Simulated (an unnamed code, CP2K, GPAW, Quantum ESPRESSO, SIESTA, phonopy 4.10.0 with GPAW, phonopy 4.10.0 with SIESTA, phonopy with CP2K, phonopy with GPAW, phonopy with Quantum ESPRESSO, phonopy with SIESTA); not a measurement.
# HfO2 (Fm-3m): zone-centre modes from displaced atoms, part 2 of 3

Wanted: relaxed cell and Γ modes of HfO2 (Fm-3m), from more than one program.

Quantum ESPRESSO 7.5; DFT LDA, scalar-relativistic, plane waves, PseudoDojo norm-conserving pseudopotentials (first level; the others are named where they enter).

So far, highest optical zone-centre mode (no LO-TO term) (cm⁻¹): step 5 (force constants by phonopy, Quantum ESPRESSO LDA (own cell)) 611.

## Step 7: From forces to phonons, GPAW LDA szp(dzp)

Level of this step: DFT LDA, scalar-relativistic, numerical atomic orbitals (szp(dzp)), GPAW PAW setups (phonopy 4.10.0 with GPAW).

phonons.py reads:

```python
import numpy as np
import phonopy

ph = phonopy.load('phonopy_disp.yaml', produce_fc=False, is_nac=False)
f = np.load('forces.npy')
ph.forces = f - f.mean(axis=1, keepdims=True)
ph.produce_force_constants()
ph.symmetrize_force_constants()
ph.run_qpoints([[0, 0, 0]])
print('THz', np.round(ph.qpoints.frequencies[0], 3))
ph.set_irreps([0, 0, 0], degeneracy_tolerance=0.05)
ph.show_irreps()
```

Command:

```sh
> python phonons.py
```

The log of the run:

```text
THz [-0.     0.     0.     9.474  9.474  9.474 20.13  20.13  20.13 ]

-------------------------------
  Irreducible representations
-------------------------------
q-point: [0. 0. 0.]
Point group: m-3m
Point group at q-point: m-3m

Original rotation matrices:

     1         2         3         4         5         6
 --------  --------  --------  --------  --------  --------
  1  0  0  -1  0  0   1  1  1  -1 -1 -1   0  1  0   0 -1  0
  0  1  0   0 -1  0   0  0 -1   0  0  1   1  0  0  -1  0  0
  0  0  1   0  0 -1  -1  0  0   1  0  0  -1 -1 -1   1  1  1

     7         8         9        10        11        12
 --------  --------  --------  --------  --------  --------
  0  0 -1   0  0  1  -1 -1 -1   1  1  1   0 -1  0   0  1  0
  1  1  1  -1 -1 -1   0  0  1   0  0 -1  -1  0  0   1  0  0
  0 -1  0   0  1  0   0  1  0   0 -1  0   0  0 -1   0  0  1

    13        14        15        16        17        18
 --------  --------  --------  --------  --------  --------
  0  0  1   0  0 -1  -1  0  0   1  0  0   0  0  1   0  0 -1
 -1 -1 -1   1  1  1   0 -1  0   0  1  0   1  0  0  -1  0  0
  1  0  0  -1  0  0   1  1  1  -1 -1 -1   0  1  0   0 -1  0

    19        20        21        22        23        24
 --------  --------  --------  --------  --------  --------
 -1  0  0   1  0  0  -1 -1 -1   1  1  1   0 -1  0   0  1  0
  1  1  1  -1 -1 -1   0  1  0   0 -1  0   0  0 -1   0  0  1
  0  0 -1   0  0  1   1  0  0  -1  0  0   1  1  1  -1 -1 -1

    25        26        27        28        29        30
 --------  --------  --------  --------  --------  --------
  0  1  0   0 -1  0   0  0 -1   0  0  1   1  0  0  -1  0  0
 -1 -1 -1   1  1  1   0 -1  0   0  1  0   0  0  1   0  0 -1
  0  0  1   0  0 -1  -1  0  0   1  0  0  -1 -1 -1   1  1  1

    31        32        33        34        35        36
 --------  --------  --------  --------  --------  --------
  1  1  1  -1 -1 -1   0  1  0   0 -1  0   0  0 -1   0  0  1
[...]
37        38        39        40        41        42
 --------  --------  --------  --------  --------  --------
[...]
43        44        45        46        47        48
 --------  --------  --------  --------  --------  --------
[...]
Transformation matrix:

 0.000  0.500  0.500
 0.500  0.000  0.500
 0.500  0.500  0.000

Rotation matrices after transformation matrix:

     E         i        C4        S4       C4^2       sgh
 --------  --------  --------  --------  --------  --------
[...]
C4        S4       C4^2       sgh       C2        sgd
 --------  --------  --------  --------  --------  --------
[...]
C4^2       sgh       C2        sgd       C3        S6
 --------  --------  --------  --------  --------  --------
[...]
C2        sgd       C3        S6        C4        S4
 --------  --------  --------  --------  --------  --------
[...]
C3        S6        C2        sgd       C3        S6
 --------  --------  --------  --------  --------  --------
[...]
C4        S4        C3        S6        C4        S4
 --------  --------  --------  --------  --------  --------
[...]
0  1  0   0 -1  0   0  0  1   0  0 -1   0  0  1   0  0 -1
  1  0  0  -1  0  0   1  0  0  -1  0  0   0 -1  0   0  1  0

    C3        S6        C2        sgd       C3        S6
 --------  --------  --------  --------  --------  --------
  0 -1  0   0  1  0  -1  0  0   1  0  0   0 -1  0   0  1  0
  0  0  1   0  0 -1   0  0  1   0  0 -1   0  0 -1   0  0  1
 -1  0  0   1  0  0   0  1  0   0 -1  0   1  0  0  -1  0  0

    C2        sgd       C3        S6        C4        S4
 --------  --------  --------  --------  --------  --------
 -1  0  0   1  0  0   0  1  0   0 -1  0   1  0  0  -1  0  0
  0  0 -1   0  0  1   0  0 -1   0  0  1   0  0 -1   0  0  1
  0 -1  0   0  1  0  -1  0  0   1  0  0   0  1  0   0 -1  0

Character table:

  1 (  -0.000): T1u
    ( 3,   0.0) ( 3, 180.0) ( 1,   0.0) ( 1, 180.0) ( 1, 180.0) ( 1,   0.0)
    ( 1,   0.0) ( 1, 180.0) ( 1, 180.0) ( 1,   0.0) ( 1, 180.0) ( 1,   0.0)
    ( 1, 180.0) ( 1,   0.0) ( 1, 180.0) ( 1,   0.0) ( 0,   0.0) ( 0,   0.0)
    ( 1, 180.0) ( 1,   0.0) ( 0,   0.0) ( 0,   0.0) ( 1,   0.0) ( 1, 180.0)
    ( 0,   0.0) ( 0,   0.0) ( 1, 180.0) ( 1,   0.0) ( 0,   0.0) ( 0,   0.0)
    ( 1,   0.0) ( 1, 180.0) ( 0,   0.0) ( 0,   0.0) ( 1,   0.0) ( 1, 180.0)
    ( 0,   0.0) ( 0,   0.0) ( 1, 180.0) ( 1,   0.0) ( 0,   0.0) ( 0,   0.0)
    ( 1, 180.0) ( 1,   0.0) ( 0,   0.0) ( 0,   0.0) ( 1,   0.0) ( 1, 180.0)

  4 (   9.474): T1u
    ( 3,   0.0) ( 3, 180.0) ( 1,   0.0) ( 1, 180.0) ( 1, 180.0) ( 1,   0.0)
    ( 1,   0.0) ( 1, 180.0) ( 1, 180.0) ( 1,   0.0) ( 1, 180.0) ( 1,   0.0)
    ( 1, 180.0) ( 1,   0.0) ( 1, 180.0) ( 1,   0.0) ( 0,   0.0) ( 0,   0.0)
    ( 1, 180.0) ( 1,   0.0) ( 0,   0.0) ( 0,   0.0) ( 1,   0.0) ( 1, 180.0)
    ( 0,   0.0) ( 0,   0.0) ( 1, 180.0) ( 1,   0.0) ( 0,   0.0) ( 0,   0.0)
    ( 1,   0.0) ( 1, 180.0) ( 0,   0.0) ( 0,   0.0) ( 1,   0.0) ( 1, 180.0)
    ( 0,   0.0) ( 0,   0.0) ( 1, 180.0) ( 1,   0.0) ( 0,   0.0) ( 0,   0.0)
    ( 1, 180.0) ( 1,   0.0) ( 0,   0.0) ( 0,   0.0) ( 1,   0.0) ( 1, 180.0)

  7 (  20.130): T2g
    ( 3,   0.0) ( 3,   0.0) ( 1, 180.0) ( 1, 180.0) ( 1, 180.0) ( 1, 180.0)
    ( 1, 180.0) ( 1, 180.0) ( 1, 180.0) ( 1, 180.0) ( 1,   0.0) ( 1,   0.0)
    ( 1, 180.0) ( 1, 180.0) ( 1,   0.0) ( 1,   0.0) ( 0,   0.0) ( 0,   0.0)
    ( 1,   0.0) ( 1,   0.0) ( 0,   0.0) ( 0,   0.0) ( 1, 180.0) ( 1, 180.0)
    ( 0,   0.0) ( 0,   0.0) ( 1,   0.0) ( 1,   0.0) ( 0,   0.0) ( 0,   0.0)
    ( 1, 180.0) ( 1, 180.0) ( 0,   0.0) ( 0,   0.0) ( 1, 180.0) ( 1, 180.0)
    ( 0,   0.0) ( 0,   0.0) ( 1,   0.0) ( 1,   0.0) ( 0,   0.0) ( 0,   0.0)
    ( 1,   0.0) ( 1,   0.0) ( 0,   0.0) ( 0,   0.0) ( 1, 180.0) ( 1, 180.0)
```

Numbers from this step:

| Property | Result |
| --- | --- |
| highest optical zone-centre mode (no LO-TO term) | 671.5 cm⁻¹ |
| lowest optical zone-centre mode | 316.0 cm⁻¹ |

No LO-TO term; unit eigenvectors of the mass-weighted matrix. Modes at Γ, with each element's share of the kinetic energy:

| mode | frequency (cm⁻¹) | symmetry | Hf % | O % |
| --- | --- | --- | --- | --- |
| 1 | 0.0 | T1u | 85 | 15 |
| 2 | 0.0 | T1u | 85 | 15 |
| 3 | 0.0 | T1u | 85 | 15 |
| 4 | 316.0 | T1u | 15 | 85 |
| 5 | 316.0 | T1u | 15 | 85 |
| 6 | 316.0 | T1u | 15 | 85 |
| 7 | 671.5 | T2g | 0 | 100 |
| 8 | 671.5 | T2g | 0 | 100 |
| 9 | 671.5 | T2g | 0 | 100 |

Displacements in mode 4 (316.0 cm⁻¹), the largest set to 1:
```
Hf1  0.00 -0.18 -0.10
O2   0.00  1.00  0.54
O3   0.00  1.00  0.54
```

Displacements in mode 9 (671.5 cm⁻¹), the largest set to 1:
```
Hf1  0.00  0.00  0.00
O2  -0.32  0.50  1.00
O3   0.32 -0.50 -1.00
```

The highest optical mode goes from 611 cm⁻¹ in the first level to 671 cm⁻¹ in the same cell.

## Step 8: The two compared: Quantum ESPRESSO LDA PseudoDojo 72 (own cell) and GPAW LDA szp(dzp)

Both runs label their modes, so like is set beside like.

Numbers from this step:

| Property | Result |
| --- | --- |
| root-mean-square difference | 58.43 cm⁻¹ |
| largest difference | 60.07 cm⁻¹ |

Optical modes, paired by symmetry label. Frequencies side by side, by row:

| q (reciprocal lattice) | mode | Quantum ESPRESSO LDA PseudoDojo 72 (own cell) (cm⁻¹) | GPAW LDA szp(dzp) (cm⁻¹) |
| --- | --- | --- | --- |
| 0 0 0 | 4 | 259.3 | 316 |
| 0 0 0 | 5 | 259.3 | 316 |
| 0 0 0 | 6 | 259.3 | 316 |
| 0 0 0 | 7 | 611.4 | 671.5 |
| 0 0 0 | 8 | 611.4 | 671.5 |
| 0 0 0 | 9 | 611.4 | 671.5 |

The largest difference on the solved modes is 60.1 cm⁻¹, 9.8 % of the first level's highest frequency, on a mode that goes from 611 to 671 cm⁻¹. With one functional a miss of this size is no scatter between programs: it points to the grid, as the forces didn't sum to zero, and perhaps the basis, of the second run.

## Step 9: Displaced cells, SIESTA LDA SZP

Strictly confined atomic orbitals (SZP) keep the basis small; forces then carry an error of the basis and a ripple from the real-space grid.

This step: DFT LDA, numerical atomic orbitals (SZP), PseudoDojo norm-conserving pseudopotentials converted to PSML (SIESTA 5.4.2).

forces.py reads:

```python
import os
import numpy as np
from ase.io import read, write
from ase.units import Rydberg
from ase.calculators.siesta import Siesta
from ase.calculators.siesta.parameters import Species
from glob import glob

def calculator(label):
    return Siesta(label='siesta', directory=label, command='mpirun -n 4 siesta < PREFIX.fdf > PREFIX.out', xc='PW92', basis_set='SZP',
                  energy_shift=0.005 * Rydberg, mesh_cutoff=800 * Rydberg, spin='non-polarized', pseudo_path=os.path.abspath('pseudo'), symlink_pseudos=True,
                  species=[Species(symbol=e, basis_set='SZP', pseudopotential=e + '.psml') for e in ['Hf', 'O']],
                  fdf_arguments={'kgrid.MonkhorstPack': ['8 0 0 0.0', '0 8 0 0.0', '0 0 8 0.0'], 'SCF.DM.Tolerance': 1e-6, 'MaxSCFIterations': 200, 'SCF.MustConverge': True,
                                 'ElectronicTemperature': '0.01 eV', 'SCF.Mixer.Weight': 0.2, 'SCF.Mixer.History': 8, 'Diag.ParallelOverK': True,
                                 'Grid.CellSampling': ['0.5 0.5 0.0', '0.5 0.0 0.5', '0.0 0.5 0.5']})

forces = []
for name in sorted(glob('POSCAR-*')):
    atoms = read(name, format='vasp')
    atoms.calc = calculator(name.replace('POSCAR', 'disp'))
    forces.append(atoms.get_forces())
    print(name, 'energy', round(atoms.get_potential_energy(), 6), 'eV  largest force', round(float(abs(forces[-1]).max()), 5), 'eV/A', flush=True)
np.save('forces.npy', np.array(forces))
```

POSCAR reads:

```
Hf O 
 1.0000000000000000
     0.0000000000000000    2.4808379000000005    2.4808379000000005
     2.4808379000000000    0.0000000000000000    2.4808379000000005
     2.4808379000000000    2.4808379000000005    0.0000000000000000
 Hf  O  
   1   2
Direct
  0.0000000000000000  0.0000000000000000  0.0000000000000000
  0.2500000000000000  0.2500000000000000  0.2500000000000000
  0.7500000000000000  0.7500000000000000  0.7500000000000000
```

displace.py reads:

```python
import phonopy
from phonopy.interface.calculator import read_crystal_structure, write_supercells_with_displacements

cell, info = read_crystal_structure('POSCAR', interface_mode='vasp')
ph = phonopy.Phonopy(cell, supercell_matrix=[1, 1, 1], primitive_matrix='P')
ph.generate_displacements(distance=0.02)
write_supercells_with_displacements('vasp', ph.supercell, ph.supercells_with_displacements)
ph.save('phonopy_disp.yaml')
print(len(ph.supercells_with_displacements), 'displaced supercells of', len(ph.supercell), 'atoms')
```

Command:

```sh
> python displace.py
> python forces.py
```

The log of the run:

```text
POSCAR-001 energy -2438.884994 eV  largest force 0.09495 eV/A
POSCAR-002 energy -2438.883666 eV  largest force 0.19022 eV/A
```

Numbers from this step:

| Item | Value |
| --- | --- |
| net force left over, by displaced cell | 0.00492, 0.00218 eV/Å |

The largest force components lie between 0.095 and 0.19 eV/Å.

## Step 10: Force constants by phonopy, SIESTA LDA SZP

phonons.py is that of step 7.

Command:

```sh
> python phonons.py
```

The log of the run:

```text
THz [-0.     0.     0.     7.89   7.89   7.89  18.874 18.874 18.874]

-------------------------------
  Irreducible representations
-------------------------------
q-point: [0. 0. 0.]
Point group: m-3m
Point group at q-point: m-3m

Original rotation matrices:

     1         2         3         4         5         6
 --------  --------  --------  --------  --------  --------
  1  0  0  -1  0  0   1  1  1  -1 -1 -1   0  1  0   0 -1  0
  0  1  0   0 -1  0   0  0 -1   0  0  1   1  0  0  -1  0  0
  0  0  1   0  0 -1  -1  0  0   1  0  0  -1 -1 -1   1  1  1

     7         8         9        10        11        12
 --------  --------  --------  --------  --------  --------
[...]
13        14        15        16        17        18
 --------  --------  --------  --------  --------  --------
[...]
37        38        39        40        41        42
[...]
43        44        45        46        47        48
[...]
Transformation matrix:

 0.000  0.500  0.500
 0.500  0.000  0.500
 0.500  0.500  0.000

[...]
C4        S4       C4^2       sgh       C2        sgd
[...]
C4^2       sgh       C2        sgd       C3        S6
[...]
C2        sgd       C3        S6        C4        S4
[...]
C3        S6        C2        sgd       C3        S6
[...]
C4        S4        C3        S6        C4        S4
[...]
C3        S6        C2        sgd       C3        S6
 --------  --------  --------  --------  --------  --------
[...]
C2        sgd       C3        S6        C4        S4
 --------  --------  --------  --------  --------  --------
[...]
0  0 -1   0  0  1   0  0 -1   0  0  1   0  0 -1   0  0  1
  0 -1  0   0  1  0  -1  0  0   1  0  0   0  1  0   0 -1  0

Character table:

  1 (  -0.000): T1u
    ( 3,   0.0) ( 3, 180.0) ( 1,   0.0) ( 1, 180.0) ( 1, 180.0) ( 1,   0.0)
    ( 1,   0.0) ( 1, 180.0) ( 1, 180.0) ( 1,   0.0) ( 1, 180.0) ( 1,   0.0)
    ( 1, 180.0) ( 1,   0.0) ( 1, 180.0) ( 1,   0.0) ( 0,   0.0) ( 0,   0.0)
[...]
4 (   7.890): T1u
[...]
7 (  18.874): T2g
[...]
( 0,   0.0) ( 0,   0.0) ( 1,   0.0) ( 1,   0.0) ( 0,   0.0) ( 0,   0.0)
    ( 1,   0.0) ( 1,   0.0) ( 0,   0.0) ( 0,   0.0) ( 1, 180.0) ( 1, 180.0)
```

Numbers from this step:

```yaml
highest_optical_zone_centre_mode_no_lo_to_term: 629.6 cm⁻¹
lowest_optical_zone_centre_mode: 263.2 cm⁻¹
```

No LO-TO term; unit eigenvectors of the mass-weighted matrix. The modes at Γ (shares of kinetic energy by element, %):

| mode | frequency (cm⁻¹) | symmetry | Hf % | O % |
| --- | --- | --- | --- | --- |
| 1 | 0.0 | T1u | 85 | 15 |
| 2 | 0.0 | T1u | 85 | 15 |
| 3 | 0.0 | T1u | 85 | 15 |
| 4 | 263.2 | T1u | 15 | 85 |
| 5 | 263.2 | T1u | 15 | 85 |
| 6 | 263.2 | T1u | 15 | 85 |
| 7 | 629.6 | T2g | 0 | 100 |
| 8 | 629.6 | T2g | 0 | 100 |
| 9 | 629.6 | T2g | 0 | 100 |

The highest optical mode goes from 611 cm⁻¹ in the first level to 630 cm⁻¹ in the same cell.

## Step 11: Side by side: Quantum ESPRESSO LDA PseudoDojo 72 (own cell) and SIESTA LDA SZP

Worked out from the results:

```
root-mean-square difference : 13.15 cm⁻¹
largest difference          : 18.18 cm⁻¹
```

Optical modes, paired by symmetry label. Frequencies side by side, by row:

| q (reciprocal lattice) | mode | Quantum ESPRESSO LDA PseudoDojo 72 (own cell) (cm⁻¹) | SIESTA LDA SZP (cm⁻¹) |
| --- | --- | --- | --- |
| 0 0 0 | 4 | 259.3 | 263.2 |
| 0 0 0 | 5 | 259.3 | 263.2 |
| 0 0 0 | 6 | 259.3 | 263.2 |
| 0 0 0 | 7 | 611.4 | 629.6 |
| 0 0 0 | 8 | 611.4 | 629.6 |
| 0 0 0 | 9 | 611.4 | 629.6 |

The largest difference on the solved modes is 18.2 cm⁻¹, 3.0 % of the first level's highest frequency, on a mode that goes from 611 to 630 cm⁻¹.

## Step 12: Forces on displaced atoms, CP2K GFN1-xTB

Extended tight binding keeps a minimal basis and fitted matrix elements, to save cost against DFT; its parameters were fitted to molecules.

This step: GFN1-xTB tight binding, periodic (CP2K 2026.2).

forces.py reads:

```python
import os
import numpy as np
from ase.io import read, write
from ase.calculators.cp2k import CP2K
from glob import glob

INP = '''&FORCE_EVAL
 &DFT
  &QS
   METHOD xTB
   EPS_DEFAULT 1E-12
   &XTB
    GFN_TYPE 1
    DO_EWALD T
    CHECK_ATOMIC_CHARGES F
   &END
  &END
  &POISSON
   &EWALD
    EWALD_TYPE SPME
    ALPHA 1.0
    GMAX 75
   &END
  &END
  &KPOINTS
   SCHEME MONKHORST-PACK 8 8 8
   GAMMA_CENTERED T
  &END
  &SCF
   EPS_SCF 1E-6
   SCF_GUESS ATOMIC
   ADDED_MOS 8
   &DIAGONALIZATION
   &END
   &MIXING
    METHOD BROYDEN_MIXING
    ALPHA 0.2
    NBUFFER 10
   &END
   &SMEAR
    METHOD FERMI_DIRAC
    ELECTRONIC_TEMPERATURE 300
   &END
  &END
 &END
&END'''

def calculator(label):
    return CP2K(command='mpirun -n 4 cp2k.psmp -s', label=label, xc=None, basis_set=None, basis_set_file=None, potential_file=None,
                pseudo_potential=None, cutoff=None, max_scf=200, poisson_solver=None, stress_tensor=False, print_level='MEDIUM', inp=INP)

forces = []
for name in sorted(glob('POSCAR-*')):
    atoms = read(name, format='vasp')
    atoms.calc = calculator(name.replace('POSCAR', 'disp'))
    forces.append(atoms.get_forces())
    print(name, 'energy', round(atoms.get_potential_energy(), 6), 'eV  largest force', round(float(abs(forces[-1]).max()), 5), 'eV/A', flush=True)
    atoms.calc.close()
np.save('forces.npy', np.array(forces))
```

POSCAR is that of step 9.

displace.py: that of step 9 with these lines changed.

```diff
@@ -5,3 +5,3 @@
 ph = phonopy.Phonopy(cell, supercell_matrix=[1, 1, 1], primitive_matrix='P')
-ph.generate_displacements(distance=0.02)
+ph.generate_displacements(distance=0.03)
 write_supercells_with_displacements('vasp', ph.supercell, ph.supercells_with_displacements)
```

Command:

```sh
> python displace.py
> python forces.py
```

The log of the run:

```text
POSCAR-001 energy -297.877911 eV  largest force 0.05 eV/A
POSCAR-002 energy -297.87504 eV  largest force 0.19959 eV/A
```

Worked out from the results:

* net force left over, by displaced cell: 0, 0 eV/Å

The largest force components lie between 0.05 and 0.20 eV/Å.

(Continued in part 3 of 3.)

[Host names and launcher messages were left out of these logs when they were recorded.]

[Logs are printed without paths, hosts, clocks, repeated set-up lines and the standing remarks that a program may print on its own settings, such as how far it seeks lower states.]

[Hosts, paths, dates, database ids (printed as entryN), source tags and the programs' standing remarks are cut or masked in the printed files.]
